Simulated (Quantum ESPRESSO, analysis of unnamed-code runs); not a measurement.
# Si3N4 (P6_3/m):O_N (−1), modes by finite differences (Quantum ESPRESSO)

Aim: the highest vibrational modes at O_N in Si3N4 (P6_3/m), charge −1, from forces under small displacements. Model: a cell of 126 host atoms with 1 N taken out and 1 O put in.

Method: Quantum ESPRESSO plane-wave DFT, PBEsol, GBRV 1.5 PBEsol potentials; relaxation and finite-displacement force constants of a defect supercell, in Quantum ESPRESSO 7.5.

## Step 1: The starting structure

The cell holds 126 atoms: 54 Si, 71 N and 1 O. Its edges and angles: a = 13.212 Å, b = 13.212 Å, c = 8.735 Å, α = 90.0°, β = 90.0°, γ = 120.0°. It derives from Si3N4. Nearest the centre at fractional (0.576, 0.453, 0.583): O83 at 0.03 Å, Si59 at 1.71 Å, Si101 at 1.74 Å, Si56 at 1.77 Å, N62 at 2.79 Å, N123 at 2.80 Å, N74 at 2.82 Å, N116 at 2.82 Å. The cell carries charge −1.

The host's cell was relaxed beforehand at this level; the supercell's shortest repeat is 8.7 Å, and it is sampled at the zone centre.

## Step 2: Relaxation

Harmonic modes want a structure without forces; the start is slightly displaced and has no symmetry.

pw.in reads:

```
&CONTROL
  calculation = 'relax'
  prefix = 'pwscf'
  outdir = './tmp'
  pseudo_dir = './pseudo'
  tprnfor = .true.
  disk_io = 'low'
  nstep = 90
  forc_conv_thr = 0.00047
  etot_conv_thr = 0.0001
/
&SYSTEM
  ibrav = 0
  A = 13.21198158
  nat = 126
  ntyp = 3
  ecutwfc = 45
  ecutrho = 360
  nbnd = 297
  occupations = 'smearing'
  smearing = 'fd'
  degauss = 0.00073499
  tot_charge = -1
  nosym = .true.
/
&ELECTRONS
  conv_thr = 1d-07
  electron_maxstep = 100
  mixing_beta = 0.5
/
&IONS
  ion_dynamics = 'bfgs'
/
ATOMIC_SPECIES
Si    28.0850 si_pbesol_v1.uspp.F.UPF
N     14.0070 n_pbesol_v1.2.uspp.F.UPF
O     15.9990 o_pbesol_v1.2.uspp.F.UPF
CELL_PARAMETERS alat
   0.8660254014    0.5000000036    0.0000000000
  -0.8660254014    0.5000000036    0.0000000000
   0.0000000000    0.0000000000    0.6611296058
ATOMIC_POSITIONS alat
Si    -0.6816012769    0.4133735519    0.1649711637
Si    -0.1052635242    0.4125181735    0.1641565523
[... 9 atom lines left out ...]
Si     0.2708599118    0.7044020595    0.1643655806
[... 1 atom line left out ...]
Si     0.1210225092    0.3838934617    0.1653548150
[... 5 atom lines left out ...]
N      0.0007575453    0.3349665397    0.1645152998
[... 20 atom lines left out ...]
N      0.1067647992    0.5141196107    0.1651477398
[... 2 atom lines left out ...]
Si    -0.1033932555    0.4120744555    0.3865433511
[... 2 atom lines left out ...]
Si    -0.1213308303    0.6151248362    0.2767179310
[... 2 atom lines left out ...]
Si     0.3053971153    0.2978990637    0.2754857969
Si     0.0161085431    0.7964315279    0.2748346202
[... 2 atom lines left out ...]
Si     0.2710161382    0.7020008387    0.3860419145
[... 1 atom line left out ...]
Si     0.1204317379    0.3817687044    0.3864933234
[... 2 atom lines left out ...]
Si     0.1029941606    0.5855849491    0.2769869426
[... 2 atom lines left out ...]
N     -0.0003427232    0.3331613984    0.3856841656
[... 3 atom lines left out ...]
N      0.0008872011    0.6676103410    0.2765167462
[... 1 atom line left out ...]
N      0.3678502867    0.3355386892    0.3866507854
N      0.0803301105    0.8366632554    0.3843587795
[... 1 atom line left out ...]
N     -0.1066774908    0.4861627528    0.2736044115
[... 2 atom lines left out ...]
N      0.1831418964    0.3495793242    0.2743674560
[... 2 atom lines left out ...]
N     -0.1859944633    0.6492248403    0.3858807898
N      0.3916011141    0.6506357280    0.3860446729
[... 2 atom lines left out ...]
N      0.2099558505    0.6658658718    0.2753770286
[... 1 atom line left out ...]
O      0.1066390280    0.5122924200    0.3848732039
[... 2 atom lines left out ...]
Si    -0.1053204135    0.4143179989    0.6062144307
[... 2 atom lines left out ...]
Si    -0.1223333310    0.6168122377    0.4950703560
[... 2 atom lines left out ...]
Si     0.3072301042    0.2962760989    0.4967233649
Si     0.0173268458    0.7938351639    0.4961314895
[... 2 atom lines left out ...]
Si     0.2721578976    0.7031912794    0.6077713623
[... 1 atom line left out ...]
Si     0.1229307859    0.3848628866    0.6070764000
[... 2 atom lines left out ...]
Si     0.1059688359    0.5875965217    0.4957808326
[... 2 atom lines left out ...]
N     -0.0012591480    0.3332574272    0.6070273649
[... 3 atom lines left out ...]
N      0.0006551432    0.6683974141    0.4954911681
[... 4 atom lines left out ...]
N     -0.1052105579    0.4841813916    0.4970749054
[... 2 atom lines left out ...]
N      0.1833238487    0.3498158844    0.4975265257
[... 6 atom lines left out ...]
N      0.2082681953    0.6634223723    0.4968175046
[... 1 atom line left out ...]
N      0.1062418023    0.5140200306    0.6067584984
N      0.6865769503    0.5150369131    0.6051506943
K_POINTS gamma
```

Run with:

```bash
OMP_NUM_THREADS=1 mpirun -n 4 pw.x -in pw.in > pw.out
```

The log of the run:

```text
[shortened: banners, details of potentials and solvers, and blank lines are left out]
     gamma-point specific algorithms are used
     one sub-group per band group will be used
     scalapack distributed-memory algorithm (size of sub-group:  2*  2 procs)
     bravais-lattice index     =            0
     lattice parameter (alat)  =      24.9670  a.u.
     unit-cell volume          =    8910.8210 (a.u.)^3
     number of atoms/cell      =          126
     number of atomic types    =            3
     number of electrons       =       578.00
     number of Kohn-Sham states=          297
     kinetic-energy cutoff     =      45.0000  Ry
     charge density cutoff     =     360.0000  Ry
     scf convergence threshold =      1.0E-07
     mixing beta               =       0.5000
     number of iterations used =            8  plain     mixing
     energy convergence thresh.=      1.0E-04
     force convergence thresh. =      4.7E-04
     Exchange-correlation= SLA  PW   PSX  PSC
                           (   1   4  10   8   0   0   0)
     nstep                     =           90
     crystal axes: (cart. coord. in units of alat)
               a(1) = (   0.866025   0.500000   0.000000 )
               a(2) = (  -0.866025   0.500000   0.000000 )
               a(3) = (   0.000000   0.000000   0.661130 )
     PseudoPot. # 1 for Si read from file:
     si_pbesol_v1.uspp.F.UPF
     Pseudo is Ultrasoft + core correction, Zval =  4.0
[...]
PseudoPot. # 2 for N  read from file:
     n_pbesol_v1.2.uspp.F.UPF
     Pseudo is Ultrasoft + core correction, Zval =  5.0
     PseudoPot. # 3 for O  read from file:
     o_pbesol_v1.2.uspp.F.UPF
     Pseudo is Ultrasoft + core correction, Zval =  6.0
[...]
atomic species   valence    mass     pseudopotential
     Si                4.00    28.08500     Si( 1.00)
     N                 5.00    14.00700     N ( 1.00)
     O                 6.00    15.99900     O ( 1.00)
     No symmetry found
     site n.     atom                  positions (alat units)
         1        Si     tau(   1) = (  -0.6816013   0.4133736   0.1649712  )
         2        Si     tau(   2) = (  -0.1052635   0.4125182   0.1641566  )
         3        Si     tau(   3) = (   0.4731661   0.4145560   0.1647236  )
         4        Si     tau(   4) = (   0.1668214   0.1167881   0.0554993  )
[...]
number of k points=     1  Fermi-Dirac smearing, width (Ry)=  0.0007
                       cart. coord. in units 2pi/alat
        k(    1) = (   0.0000000   0.0000000   0.0000000), wk =   2.0000000
     Dense  grid:   513950 G-vectors     FFT dimensions: ( 160, 160, 100)
     Smooth grid:   181680 G-vectors     FFT dimensions: ( 108, 108,  72)
     starting charge     576.9644, renormalised to     578.0000
     Self-consistent Calculation
     iteration #  1     ecut=    45.00 Ry     beta= 0.50
     total energy              =   -1975.08250395 Ry
     estimated scf accuracy    <      34.75445812 Ry
     iteration #  2     ecut=    45.00 Ry     beta= 0.50
     total energy              =   -1984.60338285 Ry
     estimated scf accuracy    <       2.64647587 Ry
     iteration #  3     ecut=    45.00 Ry     beta= 0.50
     total energy              =   -1984.69400409 Ry
     estimated scf accuracy    <       1.22426324 Ry
[...]
[... 416 further cycles ...]
[...]
estimated scf accuracy    <       0.00000052 Ry
     iteration #  4     ecut=    45.00 Ry     beta= 0.50
     total energy              =   -1985.08945376 Ry
     estimated scf accuracy    <       0.00000005 Ry
     iteration #  5     ecut=    45.00 Ry     beta= 0.50
     total energy              =   -1985.08945377 Ry
     estimated scf accuracy    <          8.8E-09 Ry
     iteration #  6     ecut=    45.00 Ry     beta= 0.50
     End of self-consistent calculation
          k = 0.0000 0.0000 0.0000 ( 22728 PWs)   bands (ev):
   -11.7942 -10.0434  -9.4759  -9.4619  -9.3718  -9.3413  -9.2630  -9.0578
    -8.8068  -8.7854  -8.5880  -8.5214  -8.3327  -8.3268  -8.3139  -8.3053
    -8.2455  -8.2197  -8.1889  -8.1349  -8.0487  -8.0454  -7.9630  -7.9355
    -7.8707  -7.8496  -7.8383  -7.8033  -7.7885  -7.6508  -7.6323  -7.5160
[...]
12.7491
     the Fermi energy is    11.3026 ev
!    total energy              =   -1985.08945377 Ry
     estimated scf accuracy    <          5.0E-10 Ry
     smearing contrib. (-TS)   =       0.00000000 Ry
     internal energy E=F+TS    =   -1985.08945377 Ry
     The total energy is F=E-TS. E is the sum of the following terms:
     one-electron contribution =    -235.73763616 Ry
     hartree contribution      =     478.28537161 Ry
     xc contribution           =    -634.35218376 Ry
     ewald contribution        =   -1593.28500546 Ry
     convergence has been achieved in   6 iterations
     Forces acting on atoms (cartesian axes, Ry/au):
     atom    1 type  1   force =     0.00023181   -0.00013383   -0.00004694
     atom    2 type  1   force =     0.00003288    0.00019314   -0.00007383
     atom    3 type  1   force =     0.00018995   -0.00011145    0.00023060
     atom    4 type  1   force =     0.00002043   -0.00017748    0.00029300
[...]
Total force =     0.003019     Total SCF correction =     0.000049
     Energy error            =      2.0E-05 Ry
     Gradient error          =      5.4E-04 Ry/Bohr
     number of scf cycles    =  54
     number of bfgs steps    =  53
     energy             old  =   -1985.0894337309 Ry
     energy             new  =   -1985.0894537719 Ry
     CASE: energy            _new < energy            _old
     new trust radius        =       0.0039817848 bohr
     new conv_thr            =       0.0000000010 Ry
ATOMIC_POSITIONS (alat)
Si              -0.6809527142        0.4138819975        0.1641143018
Si              -0.1043826071        0.4137836461        0.1653863973
Si               0.4711308852        0.4124056970        0.1672413811
Si               0.1673037724        0.1154384601        0.0552141560
[...]
Self-consistent Calculation
     iteration #  1     ecut=    45.00 Ry     beta= 0.50
     total energy              =   -1985.08946579 Ry
     estimated scf accuracy    <       0.00001353 Ry
     iteration #  2     ecut=    45.00 Ry     beta= 0.50
     total energy              =   -1985.08946702 Ry
     estimated scf accuracy    <       0.00000169 Ry
     iteration #  3     ecut=    45.00 Ry     beta= 0.50
     total energy              =   -1985.08946731 Ry
     estimated scf accuracy    <       0.00000046 Ry
     iteration #  4     ecut=    45.00 Ry     beta= 0.50
     total energy              =   -1985.08946739 Ry
     estimated scf accuracy    <       0.00000003 Ry
     iteration #  5     ecut=    45.00 Ry     beta= 0.50
     total energy              =   -1985.08946740 Ry
     estimated scf accuracy    <          7.4E-09 Ry
     iteration #  6     ecut=    45.00 Ry     beta= 0.50
     End of self-consistent calculation
          k = 0.0000 0.0000 0.0000 ( 22728 PWs)   bands (ev):
   -11.7893 -10.0434  -9.4759  -9.4620  -9.3719  -9.3414  -9.2629  -9.0577
    -8.8068  -8.7854  -8.5881  -8.5214  -8.3326  -8.3269  -8.3140  -8.3055
    -8.2454  -8.2197  -8.1889  -8.1352  -8.0485  -8.0453  -7.9630  -7.9356
    -7.8709  -7.8495  -7.8382  -7.8035  -7.7886  -7.6508  -7.6323  -7.5162
[...]
12.7493
     the Fermi energy is    11.3031 ev
!    total energy              =   -1985.08946740 Ry
     estimated scf accuracy    <          4.6E-10 Ry
     smearing contrib. (-TS)   =       0.00000000 Ry
     internal energy E=F+TS    =   -1985.08946740 Ry
     The total energy is F=E-TS. E is the sum of the following terms:
     one-electron contribution =    -235.74552965 Ry
     hartree contribution      =     478.29006747 Ry
     xc contribution           =    -634.35198928 Ry
     ewald contribution        =   -1593.28201595 Ry
     convergence has been achieved in   6 iterations
     Forces acting on atoms (cartesian axes, Ry/au):
     atom    1 type  1   force =     0.00011510    0.00005689   -0.00004732
     atom    2 type  1   force =     0.00007005    0.00010416    0.00005500
     atom    3 type  1   force =     0.00015466   -0.00012115    0.00005291
     atom    4 type  1   force =     0.00008778   -0.00002119    0.00025731
[...]
Total force =     0.002511     Total SCF correction =     0.000051
     Energy error            =      1.4E-05 Ry
     Gradient error          =      4.0E-04 Ry/Bohr
     bfgs converged in  55 scf cycles and  54 bfgs steps
     (criteria: energy <  1.0E-04 Ry, force <  4.7E-04 Ry/Bohr)
     End of BFGS Geometry Optimization
     Final energy             =   -1985.0894673999 Ry
Begin final coordinates
ATOMIC_POSITIONS (alat)
Si              -0.6809527142        0.4138819975        0.1641143018
Si              -0.1043826071        0.4137836461        0.1653863973
Si               0.4711308852        0.4124056970        0.1672413811
Si               0.1673037724        0.1154384601        0.0552141560
[...]
End final coordinates
   JOB DONE.
```

Wall time 1.7 h (4 MPI ranks of Arm Neoverse V1, shared host); peak memory 3.8 GiB; 7 h of CPU time.

Step by step (22 of 55):

| step | energy less that of the first step (eV) |
| --- | --- |
| 0 | 0.0000 |
| 3 | -1.3480 |
| 5 | -1.3886 |
| 8 | -1.4123 |
| 10 | -1.4305 |
| 13 | -1.5661 |
| 15 | -1.7011 |
| 18 | -2.4207 |
| 21 | -2.6437 |
| 23 | -2.7244 |
| 26 | -2.7693 |
| 28 | -2.7809 |
| 31 | -2.7891 |
| 33 | -2.7916 |
| 36 | -2.7950 |
| 39 | -2.8002 |
| 41 | -2.8071 |
| 44 | -2.8212 |
| 46 | -2.8273 |
| 49 | -2.8315 |
| 51 | -2.8329 |
| 54 | -2.8337 |

The atoms that moved most (Å):

| atom | dx | dy | dz | length |
| --- | --- | --- | --- | --- |
| O83 | -0.231 | 0.211 | -0.403 | 0.510 |
| Si101 | -0.010 | -0.357 | -0.062 | 0.362 |
| Si56 | -0.001 | 0.236 | 0.261 | 0.352 |
| Si59 | -0.036 | 0.218 | -0.240 | 0.326 |
| N116 | 0.025 | -0.222 | 0.118 | 0.252 |
| N74 | 0.018 | 0.158 | 0.174 | 0.235 |
| N66 | -0.084 | 0.105 | -0.121 | 0.180 |
| N108 | 0.042 | -0.152 | -0.033 | 0.161 |

First to last step the energy falls by 2.834 eV; the largest move, 0.51 Å, is that of O83.

## Step 3: Displaced atoms

Forces at +u and −u give one row of force constants by a central difference; the threshold is tighter, since small differences of forces are read.

4 atoms, the light atom and those nearest to it (Si56, Si59, O83 and Si101) are moved by ±0.015 Å along x, y and z, one at a time: 24 runs. The first:

pw.in reads:

```
&CONTROL
  calculation = 'scf'
  prefix = 'pwscf'
  outdir = './tmp'
  pseudo_dir = './pseudo'
  tprnfor = .true.
  disk_io = 'low'
/
&SYSTEM
  ibrav = 0
  A = 13.21198158
  nat = 126
  ntyp = 3
  ecutwfc = 45
  ecutrho = 360
  nbnd = 297
  occupations = 'smearing'
  smearing = 'fd'
  degauss = 0.00073499
  tot_charge = -1
  nosym = .true.
/
&ELECTRONS
  conv_thr = 3d-09
  electron_maxstep = 100
  mixing_beta = 0.5
  startingpot = 'file'
  startingwfc = 'file'
/
ATOMIC_SPECIES
Si    28.0850 si_pbesol_v1.uspp.F.UPF
N     14.0070 n_pbesol_v1.2.uspp.F.UPF
O     15.9990 o_pbesol_v1.2.uspp.F.UPF
CELL_PARAMETERS alat
   0.8660254014    0.5000000036    0.0000000000
  -0.8660254014    0.5000000036    0.0000000000
   0.0000000000    0.0000000000    0.6611296058
ATOMIC_POSITIONS alat
Si    -0.6809527142    0.4138819975    0.1641143018
Si    -0.1043826071    0.4137836461    0.1653863973
[... 53 atom lines left out ...]
Si     0.1214611287    0.3996363694    0.4062640633
[... 2 atom lines left out ...]
Si     0.1002599602    0.6020844222    0.2587963702
[... 14 atom lines left out ...]
N      0.1845392476    0.3615108640    0.2875067463
[... 8 atom lines left out ...]
O      0.0891783189    0.5282311407    0.3543867702
[... 17 atom lines left out ...]
Si     0.1052213398    0.5605900581    0.4911191399
[... 21 atom lines left out ...]
N      0.2093465661    0.6546600774    0.4914265566
[... 2 atom lines left out ...]
N      0.6860124718    0.5148950655    0.6055169534
K_POINTS gamma
```

The log of the run:

```text
[shortened: banners, details of potentials and solvers, and blank lines are left out]
[banner, memory and clock lines left out]
     gamma-point specific algorithms are used
     one sub-group per band group will be used
     bravais-lattice index     =            0
     lattice parameter (alat)  =      24.9670  a.u.
     unit-cell volume          =    8910.8210 (a.u.)^3
     number of atoms/cell      =          126
     number of atomic types    =            3
     number of electrons       =       578.00
     number of Kohn-Sham states=          297
     kinetic-energy cutoff     =      45.0000  Ry
     charge density cutoff     =     360.0000  Ry
     scf convergence threshold =      3.0E-09
     mixing beta               =       0.5000
     number of iterations used =            8  plain     mixing
     Exchange-correlation= SLA  PW   PSX  PSC
                           (   1   4  10   8   0   0   0)
     crystal axes: (cart. coord. in units of alat)
[...]
The initial density is read from file :
     ./tmp/pwscf.save/charge-density
     Self-consistent Calculation
     iteration #  1     ecut=    45.00 Ry     beta= 0.50
     total energy              =   -1985.08821591 Ry
     estimated scf accuracy    <       0.00292974 Ry
     iteration #  2     ecut=    45.00 Ry     beta= 0.50
[...]
total energy              =   -1985.08928236 Ry
     estimated scf accuracy    <       0.00000001 Ry
     iteration #  8     ecut=    45.00 Ry     beta= 0.50
[...]
k = 0.0000 0.0000 0.0000 ( 22728 PWs)   bands (ev):
   -11.7707 -10.0431  -9.4756  -9.4611  -9.3726  -9.3401  -9.2617  -9.0596
[...]
the Fermi energy is    11.3052 ev
!    total energy              =   -1985.08928236 Ry
     estimated scf accuracy    <          2.5E-09 Ry
[...]
convergence has been achieved in   8 iterations
     Forces acting on atoms (cartesian axes, Ry/au):
     atom    1 type  1   force =     0.00010623   -0.00000532   -0.00003437
[...]
Total force =     0.015991     Total SCF correction =     0.000115
```

It took 1.9 min on 4 MPI ranks; peak memory 3.1 GiB; 7.8 min of CPU time.

Force on O83 when it is itself moved (eV/Å):

```csv
move,Fx,Fy,Fz
−x,0.0460,-0.0066,-0.0329
+x,-0.0566,-0.0064,0.0228
−y,-0.0081,0.3097,-0.2448
+y,-0.0080,-0.3207,0.2476
−z,-0.0363,-0.2645,0.4483
+z,0.0195,0.2278,-0.4439
```

The 24 runs took 46 min together.

## Step 4: The modes

The force constants among the moved atoms are symmetrised, corrected on the diagonal by the sum over all atoms, weighted by the masses and diagonalised.

Frequencies (cm⁻¹): 197, 337, 356, 377, 399, 472, 496, 532, 597, 623, 649, 972.

The highest, neighbours within 1.3 cm⁻¹ together:

| mode (cm⁻¹) | modes | mostly on | share |
| --- | --- | --- | --- |
| 972 | 1 | O83 | 0.69 |
| 649 | 1 | Si59 | 0.89 |
| 623 | 1 | 3 Si atoms | 0.89 |
| 597 | 1 | Si59 | 0.99 |
| 532 | 1 | 2 Si atoms | 0.99 |
| 496 | 1 | 2 Si atoms | 0.85 |
| 472 | 1 | 3 Si atoms | 0.96 |
| 399 | 1 | 3 Si atoms | 0.82 |

With one mass changed (modes that lie mostly on that atom and can be followed):

| atom | new mass (u) | mode (cm⁻¹) | with the new mass (cm⁻¹) | old over new |
| --- | --- | --- | --- | --- |
| O83 | 17.999 | 972 | 935 | 1.040 |
| O83 | 17.999 | 356 | 349 | 1.020 |
| O83 | 17.999 | 198 | 187 | 1.058 |

## Step 5: Summary of results

```
atoms displaced      : 4
highest modes        : 972, 649, 623, 597 cm⁻¹
highest mode lies on : O83, share 0.69
```

In words: The highest mode lies at 972 cm⁻¹, with a share of 0.69 on O83. In the relaxed cell the nearest neighbours of O83 are Si59 at 1.60 Å, Si101 at 1.87 Å and Si56 at 1.88 Å. A mass of 18.00 u on O83 moves the 972 cm⁻¹ mode to 935 cm⁻¹, a ratio of 1.040 against 1.061 for the atom alone on a fixed wall. The host's spectrum isn't part of this session; modes inside it are discrete here only because the other atoms are held. The runs told in this session's steps took 2.5 h of wall time together, on 4 MPI ranks. Limits: harmonic modes at zero temperature, one cell at the zone centre, and PBEsol's own bond lengths, which move frequencies by a few per cent; hydrogen in a bridge or a short hydrogen bond is strongly anharmonic, and modes on the outer displaced atoms depend on the cut.

[Logs are printed without paths, hosts, clocks, repeated set-up lines and the standing remarks that a program may print on its own settings, such as how far it seeks lower states.]

[Hosts, paths, dates, database ids (printed as entryN), source tags and the programs' standing remarks are cut or masked in the printed files.]
